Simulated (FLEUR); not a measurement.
# CeBRh3: a list in the functional, part 2 of 2

How far do the magnetic results of CeBRh3 hang on the functional?

FLEUR MaX-R8.1; several functionals, all with U = 6 eV on Ce f; all-electron FLAPW, Dirac cores, scalar-relativistic bands.

So far. Step 2 (Set 1 (LDA (VWN)), start ferro +): After 22 cycles the largest moment stands at 1.01 μB. Step 3 (Set 2 (PBE), start ferro +): The largest moment is that of set 1, at 1.1 times its CPU time.

### 4. Set 3 (PBEsol), start ferro +

Level of this step: PBEsol with U = 6 eV on Ce f; all-electron FLAPW, Dirac cores, scalar-relativistic bands (FLEUR).

inp.xml

```
<?xml version="1.0" encoding="UTF-8" standalone="no"?>
<fleurInput fleurInputVersion="0.39">
   <comment>
      CeBRh3
   </comment>
   <calculationSetup>
      <cutoffs Kmax="4.29" Gmax="12.9" GmaxXC="12.9" numbands="0"/>
      <scfLoop itmax="130" minDistance="0.0001" maxIterBroyd="15" imix="Anderson" alpha="0.05" precondParam="0.0" spinf="2.0" sdNocoIR="T"/>
      <coreElectrons ctail="T" frcor="F" kcrel="0" coretail_lmax="0"/>
      <xcFunctional name="PBEs" relativisticCorrections="F"/>
      <magnetism jspins="2"/>
      <soc l_soc="F" theta="0.0" phi="0.0" spav="F"/>
      <expertModes spex="0" secvar="F"/>
      <geometryOptimization l_f="F" forcealpha="1.0" forcemix="BFGS" epsdisp="0.00001" epsforce="0.00001"/>
      <ldaU l_linMix="F" mixParam="0.05" spinf="1.0"/>
   </calculationSetup>
   <cell>
      <bzIntegration valenceElectrons="60.0" mode="hist" fermiSmearingEnergy="0.00183747">
         <kPointListSelection listName="default-1"/>
         <xi:include xmlns:xi="http://www.w3.org/2001/XInclude" href="kpts.xml"> </xi:include>
      </bzIntegration>
      <xi:include xmlns:xi="http://www.w3.org/2001/XInclude" href="sym.xml"> </xi:include>
      <bulkLattice scale="1.0">
         <bravaisMatrix>
            <row-1>    7.9614161629397993     0.0000000000000000     0.0000000000000000</row-1>
            <row-2>    0.0000000000000000     7.9614161629397993     0.0000000000000000</row-2>
            <row-3>    0.0000000000000000     0.0000000000000000     7.9614161629397993</row-3>
         </bravaisMatrix>
      </bulkLattice>
   </cell>
   <atomSpecies>
      <species name="Cerium (Ce1.001" element="Ce" atomicNumber="58">
         <mtSphere radius="2.8" gridPoints="925" logIncrement="0.014"/>
         <atomicCutoffs lmax="10" lnonsphr="8"/>
         <electronConfig flipSpins="F">
            <coreConfig>(1s1/2) (2s1/2) (2p1/2) (2p3/2) (3s1/2) (3p1/2) (3p3/2) (4s1/2) (3d3/2) (3d5/2) (4p1/2) (4p3/2) (4d3/2) (4d5/2)</coreConfig>
            <valenceConfig>(5s1/2) (5p1/2) (5p3/2) (6s1/2) (5d3/2) (5d5/2) (4f5/2) (4f7/2)</valenceConfig>
            <stateOccupation state="(5d3/2)" spinUp="0.2" spinDown="0.2"/>
            <stateOccupation state="(5d5/2)" spinUp="0.3005" spinDown="0.2995"/>
            <stateOccupation state="(4f5/2)" spinUp="0.4285714285714" spinDown="0.0"/>
            <stateOccupation state="(4f7/2)" spinUp="0.5714285714286" spinDown="0.0"/>
         </electronConfig>
         <energyParameters s="6" p="6" d="5" f="4"/>
         <ldaU l="3" U="6.0" J="0.0" l_amf="F"/>
         <lo type="SCLO" l="0" n="5" eDeriv="0"/>
         <lo type="SCLO" l="1" n="5" eDeriv="0"/>
      </species>
      <species name="Boron (B)" element="B" atomicNumber="5">
         <mtSphere radius="1.4" gridPoints="463" logIncrement="0.022"/>
         <atomicCutoffs lmax="6" lnonsphr="4"/>
         <electronConfig flipSpins="F">
            <coreConfig>(1s1/2)</coreConfig>
            <valenceConfig>(2s1/2) (2p1/2) (2p3/2)</valenceConfig>
            <stateOccupation state="(2p1/2)" spinUp="0.166667" spinDown="0.166667"/>
            <stateOccupation state="(2p3/2)" spinUp="0.333333" spinDown="0.333333"/>
         </electronConfig>
         <energyParameters s="2" p="2" d="3" f="4"/>
      </species>
      <species name="Rhodium (Rh)" element="Rh" atomicNumber="45">
         <mtSphere radius="2.48" gridPoints="819" logIncrement="0.016"/>
         <atomicCutoffs lmax="10" lnonsphr="8"/>
         <electronConfig flipSpins="F">
            <coreConfig>(1s1/2) (2s1/2) (2p1/2) (2p3/2) (3s1/2) (3p1/2) (3p3/2) (4s1/2) (3d3/2) (3d5/2)</coreConfig>
            <valenceConfig>(4p1/2) (4p3/2) (5s1/2) (4d3/2) (4d5/2)</valenceConfig>
            <stateOccupation state="(5s1/2)" spinUp="0.500000" spinDown="0.500000"/>
            <stateOccupation state="(4d3/2)" spinUp="1.600000" spinDown="1.600000"/>
            <stateOccupation state="(4d5/2)" spinUp="2.400000" spinDown="2.400000"/>
         </electronConfig>
         <energyParameters s="5" p="5" d="4" f="4"/>
         <lo type="SCLO" l="1" n="4" eDeriv="0"/>
      </species>
   </atomSpecies>
   <atomGroups>
      <atomGroup species="Cerium (Ce1.001">
         <relPos label="                   1">.0000000000 .0000000000 .0000000000</relPos>
         <force calculate="T" relaxXYZ="TTT"/>
      </atomGroup>
      <atomGroup species="Boron (B)">
         <relPos label="                   2">1.000/2.000 1.000/2.000 1.000/2.000</relPos>
         <force calculate="T" relaxXYZ="TTT"/>
      </atomGroup>
      <atomGroup species="Rhodium (Rh)">
         <relPos label="                   3">.0000000000 1.000/2.000 1.000/2.000</relPos>
         <relPos label="                   4">1.000/2.000 .0000000000 1.000/2.000</relPos>
         <relPos label="                   5">1.000/2.000 1.000/2.000 .0000000000</relPos>
         <force calculate="T" relaxXYZ="TTT"/>
      </atomGroup>
   </atomGroups>
   <output dos="F" band="F" slice="F">
      <bandDOS minEnergy="-.5*Htr" maxEnergy="0.5*Htr" sigma="0.015" storeEVData="T"/>
      <plotting iplot="0" polar="F">
         <plot TwoD="T" vec1="  1.0  0.0  0.0" vec2="  0.0  1.0  0.0" vec3="  0.0  0.0  1.0" zero="  0.0  0.0  0.0" file="plot"/>
      </plotting>
      <moessbauerParams electricFieldGradient="F" isomerShift="F" coreHyperfine="F" valenceHyperfine="F"/>
   </output>
</fleurInput>
```

crystal.txt

```
CeBRh3
&input film=F cartesian=F /
4.21300000000  0.00000000000  0.00000000000
0.00000000000  4.21300000000  0.00000000000
0.00000000000  0.00000000000  4.21300000000
1.8897261246
1.0 1.0 1.0

5
58 0.00000000000  0.00000000000  0.00000000000 : 1.001
5 0.50000000000  0.50000000000  0.50000000000
45 0.00000000000  0.50000000000  0.50000000000
45 0.50000000000  0.00000000000  0.50000000000
45 0.50000000000  0.50000000000  0.00000000000

&kpt div1=6 div2=6 div3=6 gamma=T /
```

Command:

```sh
$ OMP_NUM_THREADS=1 inpgen -f crystal.txt > inpgen.log  # inp.xml is then edited as shown
$ OMP_NUM_THREADS=1 mpirun -n 4 fleur_MPI > fleur.log
```

Log:

```text
[banner, memory and clock lines left out]
Welcome to FLEUR        (www.flapw.de)
      MaX-Release 8.1          (www.max-centre.eu)

 ========== k-point set info ==========
 Selected k-point list: default-1
 k-point list type: mesh
 6 x 6 x 6
 Number of k points: 20

 [... set-up left out ...]
 Iteration:     1   Distance:      25.09982035 me/bohr^3
Nuclear radius smaller than smallest radial mesh point for atom type 2 -- skipping its core isomer shift
 Iteration:     2   Distance:      21.58731941 me/bohr^3
[...]
[... left out ...]
            <freeEnergy value="-23235.5760887582"/>
            <extrapolationTo0K value="-23235.5755256850"/>
         </totalEnergy>
         [... left out ...]
         <ldaUDensityMatrixConvergence>
            <distance spin="1" distance="0.000000"/>
            <distance spin="2" distance="0.000000"/>
         </ldaUDensityMatrixConvergence>
         <densityConvergence units="me/bohr^3">
            <chargeDensity spin="1" distance="0.0000296545"/>
            <chargeDensity spin="2" distance="0.0000287435"/>
            <overallChargeDensity distance="0.0000437758"/>
            <spinDensity distance="0.0000386631"/>
         </densityConvergence>
      </iteration>
```

Wall time 86 s (4 MPI ranks of Arm Neoverse V1, shared host); peak memory 0.33 GiB.

This step gave:

- free energy: -632272.2356 eV
- program's band gap on this mesh (in a metal only a level spacing): 0.003662 eV
- magnetization: 0.9573 μB
- final state: ferromagnetic
- largest moment: 1.008 μB

The largest moment is that of set 2, at 1.00 times its CPU time.

### 5. Set 4 (revPBE), start ferro +

inp.xml: that of step 4 with these lines changed.

```diff
@@ -9,3 +9,3 @@
       <coreElectrons ctail="T" frcor="F" kcrel="0" coretail_lmax="0"/>
-      <xcFunctional name="PBEs" relativisticCorrections="F"/>
+      <xcFunctional name="rpbe" relativisticCorrections="F"/>
       <magnetism jspins="2"/>
```

crystal.txt is that of step 4.

Log:

```text
[banner, memory and clock lines left out]
Welcome to FLEUR        (www.flapw.de)
      MaX-Release 8.1          (www.max-centre.eu)

 ========== k-point set info ==========
 Selected k-point list: default-1
 k-point list type: mesh
 6 x 6 x 6
 Number of k points: 20

 [... set-up left out ...]
 Iteration:     1   Distance:      24.40952106 me/bohr^3
Nuclear radius smaller than smallest radial mesh point for atom type 2 -- skipping its core isomer shift
 Iteration:     2   Distance:      21.13860045 me/bohr^3
[...]
[... left out ...]
            <freeEnergy value="-23246.9881136525"/>
            <extrapolationTo0K value="-23246.9875468999"/>
         </totalEnergy>
         [... left out ...]
         <ldaUDensityMatrixConvergence>
            <distance spin="1" distance="0.000000"/>
            <distance spin="2" distance="0.000000"/>
         </ldaUDensityMatrixConvergence>
         <densityConvergence units="me/bohr^3">
            <chargeDensity spin="1" distance="0.0000339186"/>
            <chargeDensity spin="2" distance="0.0000325432"/>
            <overallChargeDensity distance="0.0000194440"/>
            <spinDensity distance="0.0000635689"/>
         </densityConvergence>
      </iteration>
```

Wall time 89 s (4 MPI ranks); peak memory 0.32 GiB; 5.9 min of CPU time.

This step gave:

```yaml
free_energy: -632582.7726 eV
program_s_band_gap_on_this_mesh_in_a_metal_only_a_level_spacing: 8.70e-4 eV
magnetization: 0.9408 μB
final_state: ferromagnetic
largest_moment: 1.010 μB
```

The largest moment is that of set 3, at 1.0 times its CPU time.

### 6. Set 5 (Wu-Cohen GGA), start ferro +

inp.xml: that of step 5 with these lines changed.

```diff
@@ -9,3 +9,3 @@
       <coreElectrons ctail="T" frcor="F" kcrel="0" coretail_lmax="0"/>
-      <xcFunctional name="rpbe" relativisticCorrections="F"/>
+      <xcFunctional name="wc" relativisticCorrections="F"/>
       <magnetism jspins="2"/>
@@ -32,3 +32,3 @@
       <species name="Cerium (Ce1.001" element="Ce" atomicNumber="58">
-         <mtSphere radius="2.8" gridPoints="925" logIncrement="0.014"/>
+         <mtSphere radius="2.8" gridPoints="1201" logIncrement="0.0108"/>
          <atomicCutoffs lmax="10" lnonsphr="8"/>
@@ -48,3 +48,3 @@
       <species name="Boron (B)" element="B" atomicNumber="5">
-         <mtSphere radius="1.4" gridPoints="463" logIncrement="0.022"/>
+         <mtSphere radius="1.4" gridPoints="601" logIncrement="0.0169"/>
          <atomicCutoffs lmax="6" lnonsphr="4"/>
@@ -59,3 +59,3 @@
       <species name="Rhodium (Rh)" element="Rh" atomicNumber="45">
-         <mtSphere radius="2.48" gridPoints="819" logIncrement="0.016"/>
+         <mtSphere radius="2.48" gridPoints="1063" logIncrement="0.0123"/>
          <atomicCutoffs lmax="10" lnonsphr="8"/>
```

crystal.txt is that of step 5.

Log:

```text
[banner, memory and clock lines left out]
Welcome to FLEUR        (www.flapw.de)
      MaX-Release 8.1          (www.max-centre.eu)

 ========== k-point set info ==========
 Selected k-point list: default-1
 k-point list type: mesh
 6 x 6 x 6
 Number of k points: 20

 [... set-up left out ...]
 Iteration:     1   Distance:      24.88278628 me/bohr^3
Nuclear radius smaller than smallest radial mesh point for atom type 2 -- skipping its core isomer shift
 Iteration:     2   Distance:      21.43001240 me/bohr^3
[...]
[... left out ...]
            <freeEnergy value="-23243.2771131013"/>
            <extrapolationTo0K value="-23243.2765498578"/>
         </totalEnergy>
         [... left out ...]
         <ldaUDensityMatrixConvergence>
            <distance spin="1" distance="0.000000"/>
            <distance spin="2" distance="0.000000"/>
         </ldaUDensityMatrixConvergence>
         <densityConvergence units="me/bohr^3">
            <chargeDensity spin="1" distance="0.0000416798"/>
            <chargeDensity spin="2" distance="0.0000418561"/>
            <overallChargeDensity distance="0.0000618579"/>
            <spinDensity distance="0.0000561416"/>
         </densityConvergence>
      </iteration>
```

The job ended after 87 s (4 MPI ranks; peak memory 0.34 GiB; 5.8 min of CPU time).

Read from the output:

```yaml
free_energy: -632481.7911 eV
program_s_band_gap_on_this_mesh_in_a_metal_only_a_level_spacing: 0.004584 eV
magnetization: 0.9552 μB
final_state: ferromagnetic
largest_moment: 1.009 μB
```

The largest moment is that of set 4, at 0.97 times its CPU time.

### 7. Set 6 (PW91), start ferro +

inp.xml: that of step 6 with these lines changed.

```diff
@@ -9,3 +9,3 @@
       <coreElectrons ctail="T" frcor="F" kcrel="0" coretail_lmax="0"/>
-      <xcFunctional name="wc" relativisticCorrections="F"/>
+      <xcFunctional name="pw91" relativisticCorrections="F"/>
       <magnetism jspins="2"/>
```

crystal.txt is that of step 6.

Log:

```text
[banner, memory and clock lines left out]
Welcome to FLEUR        (www.flapw.de)
      MaX-Release 8.1          (www.max-centre.eu)

 ========== k-point set info ==========
 Selected k-point list: default-1
 k-point list type: mesh
 6 x 6 x 6
 Number of k points: 20

 [... set-up left out ...]
 Iteration:     1   Distance:      24.21641689 me/bohr^3
Nuclear radius smaller than smallest radial mesh point for atom type 2 -- skipping its core isomer shift
 Iteration:     2   Distance:      20.97767024 me/bohr^3
[...]
[... left out ...]
            <freeEnergy value="-23249.6147966826"/>
            <extrapolationTo0K value="-23249.6142301087"/>
         </totalEnergy>
         [... left out ...]
         <ldaUDensityMatrixConvergence>
            <distance spin="1" distance="0.000001"/>
            <distance spin="2" distance="0.000000"/>
         </ldaUDensityMatrixConvergence>
         <densityConvergence units="me/bohr^3">
            <chargeDensity spin="1" distance="0.0000586523"/>
            <chargeDensity spin="2" distance="0.0000593580"/>
            <overallChargeDensity distance="0.0000861531"/>
            <spinDensity distance="0.0000806509"/>
         </densityConvergence>
      </iteration>
```

Run time: 88 s. Hardware: 4 MPI ranks; peak memory 0.34 GiB; 5.8 min of CPU time.

Read from the output:

* free energy: -632654.2483 eV
* program's band gap on this mesh (in a metal only a level spacing): 0.002523 eV
* magnetization: 0.9496 μB
* final state: ferromagnetic
* largest moment: 1.010 μB

The largest moment is that of set 5, at 1.0 times its CPU time.

### 8. The sets together

List, by row:

| set | functional | state from the first start | moment, first (μB) | CPU time (s), all starts |
| --- | --- | --- | --- | --- |
| 1 | LDA (VWN) | ferromagnetic | 1.007 | 318.3 |
| 2 | PBE | ferromagnetic | 1.01 | 342.9 |
| 3 | PBEsol | ferromagnetic | 1.008 | 342.6 |
| 4 | revPBE | ferromagnetic | 1.01 | 355.8 |
| 5 | Wu-Cohen GGA | ferromagnetic | 1.009 | 346.5 |
| 6 | PW91 | ferromagnetic | 1.01 | 350.3 |

### 9. Results

| Quantity | Value |
| --- | --- |
| range of the moment in the table, first start | 1.01 to 1.01 μB |
| range of CPU time | 5.3 min to 5.9 min |

**Reading.** For the first start the functionals, all with the same U, give moments from 1.01 to 1.01 μB, so the functional hardly matters here; all use the same cell, so differences in their own lattice constants don't enter. Only the parallel order fits this cell, so the list says nothing of other orders. Open f shells have many stationary orbital fillings, so the state need not be the lowest, and spin-only moments miss the orbital part.

[Logs and program files are shortened in this print: banners, set-up blocks, solver, clock and traceback lines can be left out without a mark of their own.]

[Logs are printed without paths, hosts, clocks, repeated set-up lines and the standing remarks that a program may print on its own settings, such as how far it seeks lower states.]

[Hosts, paths, dates, database ids (printed as entryN), source tags and the programs' standing remarks are cut or masked in the printed files.]

[Where a cell is said to come from a database of computed structures, the database is the Materials Project.]
